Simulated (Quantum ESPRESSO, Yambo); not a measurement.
An input for Yambo 5.3.0 (SnS (Pnma)):

```
HF_and_locXC
gw0
dyson
ppa
em1d
rim_cut
RandQpts= 1000000
RandGvec= 1 RL
EXXRLvcs= 84 Ry
VXCRLvcs= 336 Ry
Chimod= "HARTREE"
% BndsRnXp
 1 | 188 |
%
NGsBlkXp= 6.5 Ry
% LongDrXp
 1 | 1 | 1 |
%
% GbndRnge
 1 | 188 |
%
DysSolver= "n"
ExtendOut
PPAPntXp= 27.21138 eV
% QPkrange
 1 | 10 | 52 | 61 |
%
GfnQPdb= "E < ./gw2/ndb.QP"
XfnQPdb= "E < ./gw2/ndb.QP"
```

```sh
OMP_NUM_THREADS=2 mpirun -n 4 yambo -F gw5.in -J gw5 -C gw5 > gw5.log
```

The stored states that it reads are on a 1×4×4 mesh. It takes space group Pnma (No. 62, orthorhombic). The conventional cell has a = 11.200 Å, b = 3.987 Å, c = 4.334 Å, α = 90.00°, β = 90.00°, γ = 90.00°. Sn has 3 S at 2.63 to 2.67 Å nearest. Nearest to S lie 3 Sn at 2.63 to 2.67 Å. Farther neighbours and most contacts between anions are not listed.

Question: Estimate wall time and host memory on 4 MPI ranks of Arm Neoverse V2, shared host.

It took 5.8 min; on shared hardware allow 2.9 min to 12 min. Peak host memory was 6.9 GiB.

The screening grows as filled bands × empty bands × pairs of k points, times the square of the screening basis for the matrix.

[Paths, hosts, dates, memory and timing lines, banners, echoed tables and standing remarks are left out of the program output.]

[Logs are printed without paths, hosts, clocks, repeated set-up lines and the standing remarks that a program may print on its own settings, such as how far it seeks lower states.]

[Runs of the session that timed out or met a known fault of the program may be left out.]

[Hosts, paths, dates, database ids (printed as entryN), source tags and the programs' standing remarks are cut or masked in the printed files.]

[This study's Quantum ESPRESSO runs used version 7.5.]
